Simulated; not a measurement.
# Ca2NiN2: parallel and opposed starts

Wanted: the moments of Ca2NiN2 and the energy of each order that was tried.

Program: an electronic-structure code. Level of theory: LDA with U = 6 eV on Ni d; plane-wave spin-polarised DFT, collinear, default PAW files, self-consistent single point. Results are calculated unless marked as measured.

### 1. The structure

It takes space group I4/mmm (No. 139, tetragonal). Conventional cell: a = 3.572 Å, b = 3.572 Å, c = 12.195 Å, α = 90.00°, β = 90.00°, γ = 90.00°. Nearest to Ca lie 5 N at 2.48 to 2.53 Å. Ni has 2 N at 1.75 Å nearest. N has 1 Ni at 1.75 Å and 5 Ca at 2.48 to 2.53 Å nearest. Farther neighbours and most contacts between anions are not listed.

### 2. Order 1, typed as ferro +

The density is converged from the given moments; the state reached depends on that start.

All moments start parallel, the simplest order.

Contents of input.yaml:

```yaml
crystal:
  lattice:
    - [-1.78603, 1.78603, 6.097265]
    - [1.78603, -1.78603, 6.097265]
    - [1.78603, 1.78603, -6.097265]
  atoms:
    - { symbol: Ca, position: [0.34681, 0.34681, 0.0] }
    - { symbol: Ca, position: [0.65319, 0.65319, 0.0] }
    - { symbol: Ni, position: [0.0, 0.0, 0.0], spin: 2.0 }
    - { symbol: "N", position: [0.14331, 0.14331, 0.0] }
    - { symbol: "N", position: [0.85669, 0.85669, 0.0] }
magnetization:
  spin_polarized: true
kpoints:
  mp_grid: { grid: [10, 10, 10] }
hamiltonian:
  xc: lda
  hubbard:
    sites: [{ species: Ni, l: d, u_eff: 6.0 }]
    projectors: ortho-atomic
scf:
  occupations: { method: fermi_dirac, width: 0.05 }
checkpoint:
  write: ground.run
  compress: false
  write_wavefunctions: false
  write_every: 100000
```

The run is started by

```sh
dft run input.yaml --threads 4 --pin off --max-ram 8192MiB --backend cpu --events-out ev --progress --plain --runs-dir out
```

Numbers of over 12 decimals in the logs are rounded to 6 here.

What it wrote:

```text
basis.fft_grid_basis auto: the FFT boxes are laid along the combinations [[1, 0, 1], [0, 1, 1], [0, 0, 1]] of the cell's own vectors, 3.572, 3.572 and 6.600 Å long. The dense box has 24×24×45 points. Along the cell's own vectors, as sized, it would have 45×45×45, 3.52 times as many. Of the 16 symmetry operations that the crystal satisfies within crystal.symmetry.tolerance (time reversal apart; of a slab, those that k [...]
Engine: dft, aarch64-unknown-linux-gnu
Pseudopotentials: kind: paw
Pseudopotential: Ca, paw, valence charge 10, recommended cutoff 420 eV (normal), Ca.paw
Pseudopotential: Ni, paw, valence charge 18, recommended cutoff 420 eV (normal), Ni.paw
Pseudopotential: N, paw, valence charge 5, recommended cutoff 420 eV (normal), N.paw
Functional definition: SPW92
  exchange = slater_x
  correlation = pw_c
Crystal: 5 atoms, lattice volume = 77.799 Å³
Basis set: ecut = 420 eV, 1501 PW (Γ), FFT grids on a1+a3, a2+a3, a3
Bands: 30, of which v1, the nominal top of the filled ones, is band 24 counted from 1 (23 counted from 0)
Symmetry: 16 space group operations
Space group: I4/mmm (ITA 139), of the structure as read, at distance tolerance 4.3e-5 Å
Magnetic group: BNS 139.531 (UNI 1191), of the structure as read, at distance tolerance 4.3e-5 Å
k-points: 102 of 1000
Non-local potential: Ca, projectors of the file, l = 0: 3, l = 1: 2, l = 2: 2
Non-local potential: Ni, projectors of the file, l = 0: 3, l = 1: 2, l = 2: 3, l = 3: 1
Non-local potential: N, projectors of the file, l = 0: 2, l = 1: 2, l = 2: 1
PAW form: soft (Blöchl's): semilocal exchange-correlation on the pseudo side does not see the compensation charge
PAW frozen core: Ca, regenerated for the run's functional, and the local potential with it (the file was generated under x = pbe(κ = 0.804, μ = 0.219515), c = pbe(β = 0.066725))
PAW frozen core: Ni, regenerated for the run's functional, and the local potential with it (the file was generated under x = pbe(κ = 0.804, μ = 0.219515), c = pbe(β = 0.066725))
PAW frozen core: N, regenerated for the run's functional, and the local potential with it (the file was generated under x = pbe(κ = 0.804, μ = 0.219515), c = pbe(β = 0.066725))
PAW one-centre angular grid: Ca, 110 points (default); XC on 64 Gauss nodes
PAW one-centre angular grid: Ni, 590 points (default); XC on 64 Gauss nodes
PAW one-centre angular grid: N, 110 points (default); XC on 64 Gauss nodes
Initial density: superposition of atomic densities (chi_scale 0.1, normalization cell, long waves kept (reshape's long-wave potential 0.05 eV rms))
Starting moments: Σ|m| = 2 μB on 1 of 5 sites
Initial wavefunctions: pseudopotential atomic-orbital guess
Functional: x = slater, c = lda
SCF iter   1: F=—  HF=-10067.692764 eV  |F-HF|=—  |Δ(HF+E_count)|=         —  Δρ=6.66e-2 (↑4.98e-2 ↓6.66e-2)  dr2=9.56e0  dr2_m=3.61e-1  M=2.000 μB ∫|m|=2.310 μB  β_m=0.30  ethr=3.10e-3  ⟨swp⟩=8.9  Hψ=31701  notcnv=0
preconditioner: auto → Kerker (q_TF=auto, 2.517 Å⁻¹)  [metal: Δε(μ)=0.015 eV  Ē_g=13.439 eV  σ=0.050 eV  W_gap=0.07  n_scr=24 (ndim 8)  ℏωp=25.3 eV  f_vac=0.000  D(μ)=1.88/eV (n_scr^D=12)]
spin=Collinear: Kerker preconditioning applied to the charge; magnetization (m = ρ↑ − ρ↓) channel mixes plain (no charge-response kernel on spin).
SCF iter   2: F=—  HF=-10067.387184 eV  |F-HF|=—  |Δ(HF+E_count)|=   3.06e-1  Δρ=6.06e-2 (↑2.24e-2 ↓6.06e-2)  dr2=2.31e0  dr2_m=7.54e-1  M=1.873 μB ∫|m|=2.061 μB  β_m=0.30  ethr=3.10e-3  ⟨swp⟩=3.2  Hψ=14286  notcnv=0  defer=128
SCF iter   3: F=—  HF=-10067.459972 eV  |F-HF|=—  |Δ(HF+E_count)|=   7.28e-2  Δρ=3.04e-2 (↑2.28e-2 ↓3.04e-2)  dr2=1.64e0  dr2_m=2.17e-1  M=1.992 μB ∫|m|=2.202 μB  β_m=0.30  ethr=3.10e-3  ⟨swp⟩=2.1  Hψ=10431  notcnv=0  defer=195
SCF iter   4: F=—  HF=-10067.319034 eV  |F-HF|=—  |Δ(HF+E_count)|=   1.41e-1  Δρ=2.05e-2 (↑1.94e-2 ↓2.05e-2)  dr2=1.82e-1  dr2_m=2.45e-1  M=1.972 μB ∫|m|=2.173 μB  β_m=0.30  ethr=3.10e-3  ⟨swp⟩=3.5  Hψ=12463  notcnv=0  defer=198
SCF iter   5: F=—  HF=-10067.412747 eV  |F-HF|=—  |Δ(HF+E_count)|=   9.37e-2  Δρ=1.82e-2 (↑1.47e-2 ↓1.82e-2)  dr2=1.16e-1  dr2_m=1.63e-1  M=1.976 μB ∫|m|=2.169 μB  β_m=0.30  ethr=3.79e-4  ⟨swp⟩=2.4  Hψ=7921  notcnv=0  defer=199
SCF iter   6: F=—  HF=-10067.446392 eV  |F-HF|=—  |Δ(HF+E_count)|=   3.36e-2  Δρ=1.30e-2 (↑1.30e-2 ↓6.62e-3)  dr2=4.99e-2  dr2_m=5.97e-2  M=1.992 μB ∫|m|=2.188 μB  β_m=1.00  ethr=2.41e-4  ⟨swp⟩=3.1  Hψ=9607  notcnv=0  defer=199
SCF iter   7: F=—  HF=-10067.480154 eV  |F-HF|=—  |Δ(HF+E_count)|=   3.38e-2  Δρ=3.46e-3 (↑3.46e-3 ↓1.64e-3)  dr2=7.84e-3  dr2_m=2.96e-3  M=1.995 μB ∫|m|=2.207 μB  β_m=0.30  ethr=1.04e-4  ⟨swp⟩=2.3  Hψ=9613  notcnv=0  defer=197
SCF iter   8: F=—  HF=-10067.499293 eV  |F-HF|=—  |Δ(HF+E_count)|=   1.91e-2  Δρ=2.36e-3 (↑2.36e-3 ↓1.42e-3)  dr2=2.35e-3  dr2_m=2.18e-3  M=1.996 μB ∫|m|=2.202 μB  β_m=0.30  ethr=1.63e-5  ⟨swp⟩=2.0  Hψ=12139  notcnv=0  defer=196
Mixer restart at iter 8: flushing history
spin-set hold released at iteration 8 (site moments contracting): the magnetisation degrees of freedom join the quasi-Newton model from the next iteration; the mixer history was flushed
SCF iter   9: F=—  HF=-10067.509604 eV  |F-HF|=—  |Δ(HF+E_count)|=   1.03e-2  Δρ=2.60e-3 (↑1.60e-3 ↓2.60e-3)  dr2=7.55e-4  dr2_m=2.94e-3  M=1.996 μB ∫|m|=2.196 μB  β_m=0.65  ethr=4.89e-6  ⟨swp⟩=1.5  Hψ=7054  notcnv=0  defer=196
[...]
SCF 1 converged in 18 iterations: F = -10067.522684 eV  dr2 = 5.79e-10
  greatest PAW one-centre occupation: 1.002 electrons in one spin orbital (limit 2), on the Ni atom at site 2 (counted from 0), in its partial waves of l = 1
Symmetry: 8 space group operations
k-points: 171 of 1000
Initial density: read from a saved state, or passed on in memory by an earlier SCF of this step, an earlier step, the calling program or the single point that the run made first
Starting moments: Σ|m| = 2 μB on 1 of 5 sites; this step starts from the density that it was given
[...]
preconditioner: auto → Kerker (q_TF=auto, 2.517 Å⁻¹)  [metal: Δε(μ)=0.005 eV  Ē_g=13.678 eV  σ=0.050 eV  W_gap=0.03  n_scr=24 (ndim 8)  ℏωp=25.3 eV  f_vac=0.001  D(μ)=1.54/eV (n_scr^D=10)]
spin=Collinear: Kerker preconditioning applied to the charge; magnetization (m = ρ↑ − ρ↓) channel mixes plain (no charge-response kernel on spin).
[...]
SCF iter   4: F=—  HF=-10067.522685 eV  |F-HF|=—  |Δ(HF+E_count)|=   8.11e-6  Δρ=3.20e-5 (↑6.64e-6 ↓3.20e-5)  dr2=1.07e-6  dr2_m=1.26e-7  M=1.997 μB ∫|m|=2.178 μB  ethr=9.14e-7  ⟨swp⟩=1.0  Hψ=24484  notcnv=0
SCF iter   5: F=-10067.522684 eV  HF=-10067.522684 eV  |F-HF|=3.35e-9  |Δ(HF+E_count)|=   9.34e-8  Δρ=2.24e-6 (↑2.24e-6 ↓1.52e-6)  dr2=4.08e-9  dr2_m=1.14e-9  M=1.997 μB ∫|m|=2.178 μB  ethr=2.08e-10  ⟨swp⟩=1.8  Hψ=24300  notcnv=0
SCF iter   6: F=-10067.522684 eV  HF=-10067.522684 eV  |F-HF|=3.08e-9  |Δ(HF+E_count)|=  1.82e-10  Δρ=2.17e-6 (↑2.17e-6 ↓1.50e-6)  dr2=3.80e-9  dr2_m=1.12e-9  M=1.997 μB ∫|m|=2.178 μB  ethr=8.51e-12  ⟨swp⟩=1.7  Hψ=33159  notcnv=0
SCF 2 converged in 6 iterations: F = -10067.522684 eV  dr2 = 3.80e-9
SCF iter   1: F=—  HF=-10067.171178 eV  |F-HF|=—  |Δ(HF+E_count)|=         —  Δρ=3.99e-2 (↑9.08e-3 ↓3.99e-2)  dr2=3.08e-1  dr2_m=3.36e-1  M=1.522 μB ∫|m|=1.700 μB  ethr=2.08e-6  ⟨swp⟩=1.1  Hψ=84546  notcnv=0
preconditioner: auto → Kerker (q_TF=auto, 2.517 Å⁻¹)  [metal: Δε(μ)=0.000 eV  Ē_g=13.675 eV  σ=0.050 eV  W_gap=0.00  n_scr=24 (ndim 8)  ℏωp=25.3 eV  f_vac=0.001  D(μ)=2.50/eV (n_scr^D=20)]
spin=Collinear: Kerker preconditioning applied to the charge; magnetization (m = ρ↑ − ρ↓) channel mixes plain (no charge-response kernel on spin).
SCF iter   2: F=—  HF=-10067.476081 eV  |F-HF|=—  |Δ(HF+E_count)|=         —  Δρ=7.82e-3 (↑3.83e-3 ↓7.82e-3)  dr2=6.34e-2  dr2_m=6.46e-3  M=1.864 μB ∫|m|=2.015 μB  ethr=2.08e-6  ⟨swp⟩=1.3  Hψ=59461  notcnv=0
SCF iter   3: F=—  HF=-10067.526354 eV  |F-HF|=—  |Δ(HF+E_count)|=   5.03e-2  Δρ=5.31e-3 (↑2.01e-3 ↓5.31e-3)  dr2=3.41e-2  dr2_m=2.13e-3  M=1.998 μB ∫|m|=2.180 μB  ethr=2.08e-6  ⟨swp⟩=1.0  Hψ=32157  notcnv=0
SCF iter   4: F=—  HF=-10067.522646 eV  |F-HF|=—  |Δ(HF+E_count)|=   3.71e-3  Δρ=2.96e-4 (↑2.21e-4 ↓2.96e-4)  dr2=2.07e-4  dr2_m=8.89e-6  M=1.997 μB ∫|m|=2.177 μB  ethr=2.08e-6  ⟨swp⟩=1.4  Hψ=28493  notcnv=0
SCF iter   5: F=—  HF=-10067.522684 eV  |F-HF|=—  |Δ(HF+E_count)|=   3.80e-5  Δρ=1.33e-5 (↑1.33e-5 ↓6.83e-6)  dr2=2.32e-7  dr2_m=3.42e-8  M=1.997 μB ∫|m|=2.178 μB  ethr=4.32e-7  ⟨swp⟩=1.0  Hψ=21904  notcnv=0
SCF iter   6: F=-10067.522684 eV  HF=-10067.522684 eV  |F-HF|=2.74e-9  |Δ(HF+E_count)|=   1.31e-7  Δρ=1.56e-6 (↑1.56e-6 ↓1.19e-6)  dr2=2.90e-9  dr2_m=4.32e-10  M=1.997 μB ∫|m|=2.178 μB  ethr=2.08e-10  ⟨swp⟩=1.0  Hψ=25738  notcnv=0
SCF iter   7: F=-10067.522684 eV  HF=-10067.522684 eV  |F-HF|=2.66e-9  |Δ(HF+E_count)|=  7.28e-11  Δρ=1.55e-6 (↑1.55e-6 ↓1.19e-6)  dr2=2.82e-9  dr2_m=4.28e-10  M=1.997 μB ∫|m|=2.178 μB  ethr=6.03e-12  ⟨swp⟩=1.8  Hψ=34451  notcnv=0
SCF 3 converged in 7 iterations: F = -10067.522684 eV  dr2 = 2.82e-9
an SCF from another whole filling of 1 corrected shell (1 electron), with 8 of the crystal's symmetry operations given up (171 k-points in place of 102), reached no lower state that the run goes on to. This is no proof of a minimum. Whole fillings of corrected shells: 2 of 2 tried, 0 with no close
SCF converged after 18 iterations
an eigenvalue changed by more than its tolerance at an iteration that met the thresholds in force, so the SCF went on 1 time: the last check found none over its tolerance
Magnetization: 1.9968 μB (24.9984 up, 23.0016 down)
Absolute magnetization: 2.1776 μB (∫|ρ↑−ρ↓|, with the PAW one-centre terms)
Spin contamination: 0.0108 ħ² per cell (⟨S²⟩ above its minimum at these occupations)
Per-site moments (μB) at R_I (Å): [(0.027033, 1.023655), (0.027033, 1.023655), (1.095357, 0.720884), (0.240613, 0.720884), (0.240613, 0.720884)]
Free energy (F): -10067.522684 eV
Harris-Foulkes:  -10067.522684 eV  (|F-HF|=5.69e-10)
Internal energy: -10067.521871 eV  (E = F + TS)
E sigma→0 (E₀):  -10067.522278 eV
Entropy (-TS):   -0.000813 eV (-0.163 meV/atom)
Fermi energy:    8.707866 eV
--- Per-component energies (eV) ---
  E_band       = -686.567155
  E_kinetic    = 1093.115089
  E_local      = -6708.351311  (includes V_loc(G=0)·N_el)
  E_nonlocal   = 864.223409
  E_hartree    = 2687.819054
  E_xc         = -473.509716
  E_vxc        = -600.931526  (∫ρ·V_xc dr)
  E_hubbard    = 2.310793  (on-site DFT+U / exact-exchange correction)
  E_vhub       = -21.279388  (the Hubbard potential's part of the band-sum identity)
  E_paw        = -3427.038619  (= ΣΔE_a)
  E_vpaw       = -688.980210  (= ΣTr[D̂ρ^β])
  E_aug_tail   = 0.000624  (compensation charges beyond the density's cutoff)
  E_ewald      = -4107.251733
  E_core_change = 1.160540  (= ΣΔE_core)
  E_smearing   = -0.000813  (= −TS)
  E_closure    = 0.000000  (closes the sum)
  Σ components = -10067.522684   (vs F -10067.522684, Δ=0.00e0)
Occupation matrices written to <dir>
```

Wall time 2.6 min (4 threads of Arm Neoverse V1, shared host); peak memory 2 GiB; 10 min of CPU time.

Reading the cycles: dr2 is the Hartree energy of the density residual (eV), the measure of convergence; HF is the Harris–Foulkes estimate of the energy, which meets the free energy F at convergence.

Site moment by atom:

```tsv
atom	site moment (μB)
Ca1	0.03
Ca2	0.03
Ni3	1.10
N4	0.24
N5	0.24
```

The run ends ferromagnetic, with moments up to 1.10 μB.

### 3. Run 2 (antiferro q=(0,0,1/2) +−)

Wavevectors q are in fractions of the reciprocal vectors of the first cell as typed.

Opposed moments come next; the k mesh has the same density, so that energies compare.

To compare like with like, the orbital state of the lowest run so far is carried over.

This order needs a doubled cell of 10 atoms.

Contents of input.yaml:

```yaml
crystal:
  lattice:
    - [-1.78603, 1.78603, 6.097265]
    - [1.78603, -1.78603, 6.097265]
    - [3.57206, 3.57206, -12.19453]
  atoms:
    - { symbol: Ca, position: [0.34681, 0.34681, 0.0] }
    - { symbol: Ca, position: [0.34681, 0.34681, 0.5] }
    - { symbol: Ca, position: [0.65319, 0.65319, 0.0] }
    - { symbol: Ca, position: [0.65319, 0.65319, 0.5] }
    - { symbol: Ni, position: [0.0, 0.0, 0.0], spin: 2.0 }
    - { symbol: Ni, position: [0.0, 0.0, 0.5], spin: -2.0 }
    - { symbol: "N", position: [0.14331, 0.14331, 0.0] }
    - { symbol: "N", position: [0.14331, 0.14331, 0.5] }
    - { symbol: "N", position: [0.85669, 0.85669, 0.0] }
    - { symbol: "N", position: [0.85669, 0.85669, 0.5] }
magnetization:
  spin_polarized: true
kpoints:
  mp_grid: { grid: [10, 10, 5] }
hamiltonian:
  xc: lda
  hubbard:
    occupation_matrices:
      a2_more:
        matrix:
          - [0.8937, 0.0, 0.0, 0.0, 0.0]
          - [0.0, 0.9932, 0.0, 0.0, 0.0]
          - [0.0, 0.0, 0.9932, 0.0, 0.0]
          - [0.0, 0.0, 0.0, 0.9929, 0.0]
          - [0.0, 0.0, 0.0, 0.0, 0.9892]
      a2_less:
        matrix:
          - [0.8633, 0.0, 0.0, 0.0, 0.0]
          - [0.0, 0.4683, 0.0, 0.0, 0.0]
          - [0.0, 0.0, 0.4683, 0.0, 0.0]
          - [0.0, 0.0, 0.0, 0.9886, 0.0]
          - [0.0, 0.0, 0.0, 0.0, 0.983]
    sites:
      - { site: 4, l: d, u_eff: 6.0, starting_ns: [{ spin: up, occupation_matrix: a2_more }, { spin: down, occupation_matrix: a2_less }] }
      - { site: 5, l: d, u_eff: 6.0, starting_ns: [{ spin: up, occupation_matrix: a2_less }, { spin: down, occupation_matrix: a2_more }] }
    projectors: ortho-atomic
scf:
  occupations: { method: fermi_dirac, width: 0.05 }
  lower_state_search: "off"
checkpoint:
  write: ground.run
  compress: false
  write_wavefunctions: false
  write_every: 100000
```

What it wrote:

```text
[...]
Crystal: 10 atoms, lattice volume = 155.597 Å³
Basis set: ecut = 420 eV, 3045 PW (Γ), FFT grids on a1+a2+a3, a2, −a1+a2
Bands: 60, of which v1, the nominal top of the filled ones, is band 48 counted from 1 (47 counted from 0)
Symmetry: 8 space group operations
[...]
k-points: 93 of 500
[...]
Starting moments: Σ|m| = 4 μB on 2 of 10 sites
Starting magnetic order: antiferromagnet; a translation exchanges its spin sublattices: spin-degenerate at every k-point
[...]
SCF iter   1: F=—  HF=-20137.927946 eV  |F-HF|=—  |Δ(HF+E_count)|=         —  Δρ=6.08e-2 (↑6.08e-2 ↓6.08e-2)  dr2=1.76e1  dr2_m=1.10e0  M=0.000 μB ∫|m|=4.068 μB  β_m=0.30  ethr=3.10e-3  ⟨swp⟩=10.8  Hψ=27698  notcnv=0  defer=25
[...]
spin=Collinear: Resta preconditioning applied to the charge; magnetization (m = ρ↑ − ρ↓) channel mixes plain (no charge-response kernel on spin).
SCF iter   2: F=—  HF=-20136.134830 eV  |F-HF|=—  |Δ(HF+E_count)|=    1.79e0  Δρ=5.27e-2 (↑5.27e-2 ↓5.27e-2)  dr2=5.68e0  dr2_m=2.00e0  M=0.000 μB ∫|m|=3.691 μB  β_m=0.30  ethr=3.10e-3  ⟨swp⟩=4.1  Hψ=12449  notcnv=0  defer=382
[...]
SCF iter  18: F=-20135.153986 eV  HF=-20135.153986 eV  |F-HF|=6.33e-9  |Δ(HF+E_count)|=   1.58e-7  Δρ=2.28e-6 (↑2.28e-6 ↓2.28e-6)  dr2=6.58e-9  dr2_m=3.57e-9  M=0.000 μB ∫|m|=4.082 μB  ethr=1.04e-10  ⟨swp⟩=3.0  Hψ=14830  notcnv=0
SCF 1 converged in 18 iterations: F = -20135.153986 eV  dr2 = 6.58e-9
[...]
SCF converged after 18 iterations
Magnetization: 0.0000 μB (48.0000 up, 48.0000 down)
Absolute magnetization: 4.0917 μB (∫|ρ↑−ρ↓|, with the PAW one-centre terms)
[...]
Per-site moments (μB) at R_I (Å): [(0.00374259, 1.023655), (-0.00374259, 1.023655), (0.00374259, 1.023655), (-0.00374259, 1.023655), (1.074146, 0.720884), (-1.074146, 0.720884), (0.230569, 0.720884), (-0.230569, 0.720884), (0.230569, 0.720884), (-0.230569, 0.720884)]
Free energy (F): -20135.153986 eV
[...]
Internal energy: -20135.153958 eV  (E = F + TS)
E sigma→0 (E₀):  -20135.153972 eV
Entropy (-TS):   -0.000028 eV (-0.003 meV/atom)
Fermi energy:    8.651952 eV
[...]
--- Specified on-site occupations, and those of the state reported ---
  electrons in the specified blocks: 17.2674 specified, 17.2965 found
  site 5 (l=d) ↑: largest change of an orbital's occupation 0.0171; electrons 3.7715 specified, 3.7908 found; spectral distance 0.0194
  site 4 (l=d) ↓: largest change of an orbital's occupation 0.0171; electrons 3.7715 specified, 3.7908 found; spectral distance 0.0194
[...]
Occupation matrices written to <dir>
```

Wall time 28 s (4 threads); peak memory 1.5 GiB.

Site moment by atom:

```tsv
atom	site moment (μB)
Ca1	0.00
Ca2	0.00
Ca3	0.00
Ca4	0.00
Ni5	1.07
Ni6	-1.07
N7	0.23
N8	-0.23
N9	0.23
N10	-0.23
```

The run ends antiferromagnetic, with moments up to 1.07 μB, 10.9 meV an atom below the first run in free energy.

### 4. Run 3 (antiferro q=(0,1/2,0) +−)

The density is converged from the given moments; the state reached depends on that start.

The shells start from the occupation matrices of the lowest run so far, in the hope that the orders share one orbital state.

The cell is doubled to 10 atoms to hold this order.

This run holds the same structure in another cell (b 6.600 → 13.199 Å, c 13.199 → 6.600 Å).

Contents of input.yaml:

```yaml
crystal:
  lattice:
    - [-1.78603, 1.78603, 6.097265]
    - [3.57206, -3.57206, 12.19453]
    - [1.78603, 1.78603, -6.097265]
  atoms:
    - { symbol: Ca, position: [0.34681, 0.173405, 0.0] }
    - { symbol: Ca, position: [0.34681, 0.673405, 0.0] }
    - { symbol: Ca, position: [0.65319, 0.326595, 0.0] }
    - { symbol: Ca, position: [0.65319, 0.826595, 0.0] }
    - { symbol: Ni, position: [0.0, 0.0, 0.0], spin: 2.0 }
    - { symbol: Ni, position: [0.0, 0.5, 0.0], spin: -2.0 }
    - { symbol: "N", position: [0.14331, 0.071655, 0.0] }
    - { symbol: "N", position: [0.14331, 0.571655, 0.0] }
    - { symbol: "N", position: [0.85669, 0.428345, 0.0] }
    - { symbol: "N", position: [0.85669, 0.928345, 0.0] }
magnetization:
  spin_polarized: true
kpoints:
  mp_grid: { grid: [10, 5, 10] }
hamiltonian:
  xc: lda
  hubbard:
    occupation_matrices:
      a2_more:
        matrix:
          - [0.8936, 0.0, 0.0, 0.0, 0.0001]
          - [0.0, 0.9909, -0.0004, 0.0, 0.0]
          - [0.0, -0.0004, 0.9909, 0.0, 0.0]
          - [0.0, 0.0, 0.0, 0.993, 0.0]
          - [0.0001, 0.0, 0.0, 0.0, 0.9889]
      a2_less:
        matrix:
          - [0.8587, 0.0, 0.0, 0.0, 0.0001]
          - [0.0, 0.4808, 0.0045, 0.0, 0.0]
          - [0.0, 0.0045, 0.4808, 0.0, 0.0]
          - [0.0, 0.0, 0.0, 0.9878, 0.0]
          - [0.0001, 0.0, 0.0, 0.0, 0.9826]
    sites:
      - { site: 4, l: d, u_eff: 6.0, starting_ns: [{ spin: up, occupation_matrix: a2_more }, { spin: down, occupation_matrix: a2_less }] }
      - { site: 5, l: d, u_eff: 6.0, starting_ns: [{ spin: up, occupation_matrix: a2_less }, { spin: down, occupation_matrix: a2_more }] }
    projectors: ortho-atomic
scf:
  occupations: { method: fermi_dirac, width: 0.05 }
  lower_state_search: "off"
checkpoint:
  write: ground.run
  compress: false
  write_wavefunctions: false
  write_every: 100000
```

What it wrote:

```text
[...]
Free energy (F): -20135.154682 eV
[...]
Internal energy: -20135.154663 eV  (E = F + TS)
E sigma→0 (E₀):  -20135.154673 eV
Entropy (-TS):   -0.000019 eV (-0.002 meV/atom)
Fermi energy:    8.552975 eV
[...]
--- Specified on-site occupations, and those of the state reported ---
  electrons in the specified blocks: 17.2960 specified, 17.3032 found
[...]
Occupation matrices written to <dir>
[key lines of the parts left out:]
SCF converged after 18 iterations
Magnetization: 0.0000 μB (48.0000 up, 48.0000 down)
```

The job ended after 68 s (4 threads; peak memory 3.1 GiB).

Site moment by atom:

```tsv
atom	site moment (μB)
Ca1	0.00
Ca2	0.00
Ca3	0.00
Ca4	0.00
Ni5	1.07
Ni6	-1.07
N7	0.23
N8	-0.23
N9	-0.23
N10	0.23
```

The run ends antiferromagnetic, with moments up to 1.07 μB, 10.9 meV an atom below the first run in free energy.

(Continued in part 2 of 2.)

[Logs and program files are shortened in this print: banners, set-up blocks, solver, clock and traceback lines can be left out without a mark of their own.]

[Logs are printed without paths, hosts, clocks, repeated set-up lines and the standing remarks that a program may print on its own settings, such as how far it seeks lower states.]

[Hosts, paths, dates, database ids (printed as entryN), source tags and the programs' standing remarks are cut or masked in the printed files.]

[Where a cell is said to come from a database of computed structures, the database is the Materials Project.]
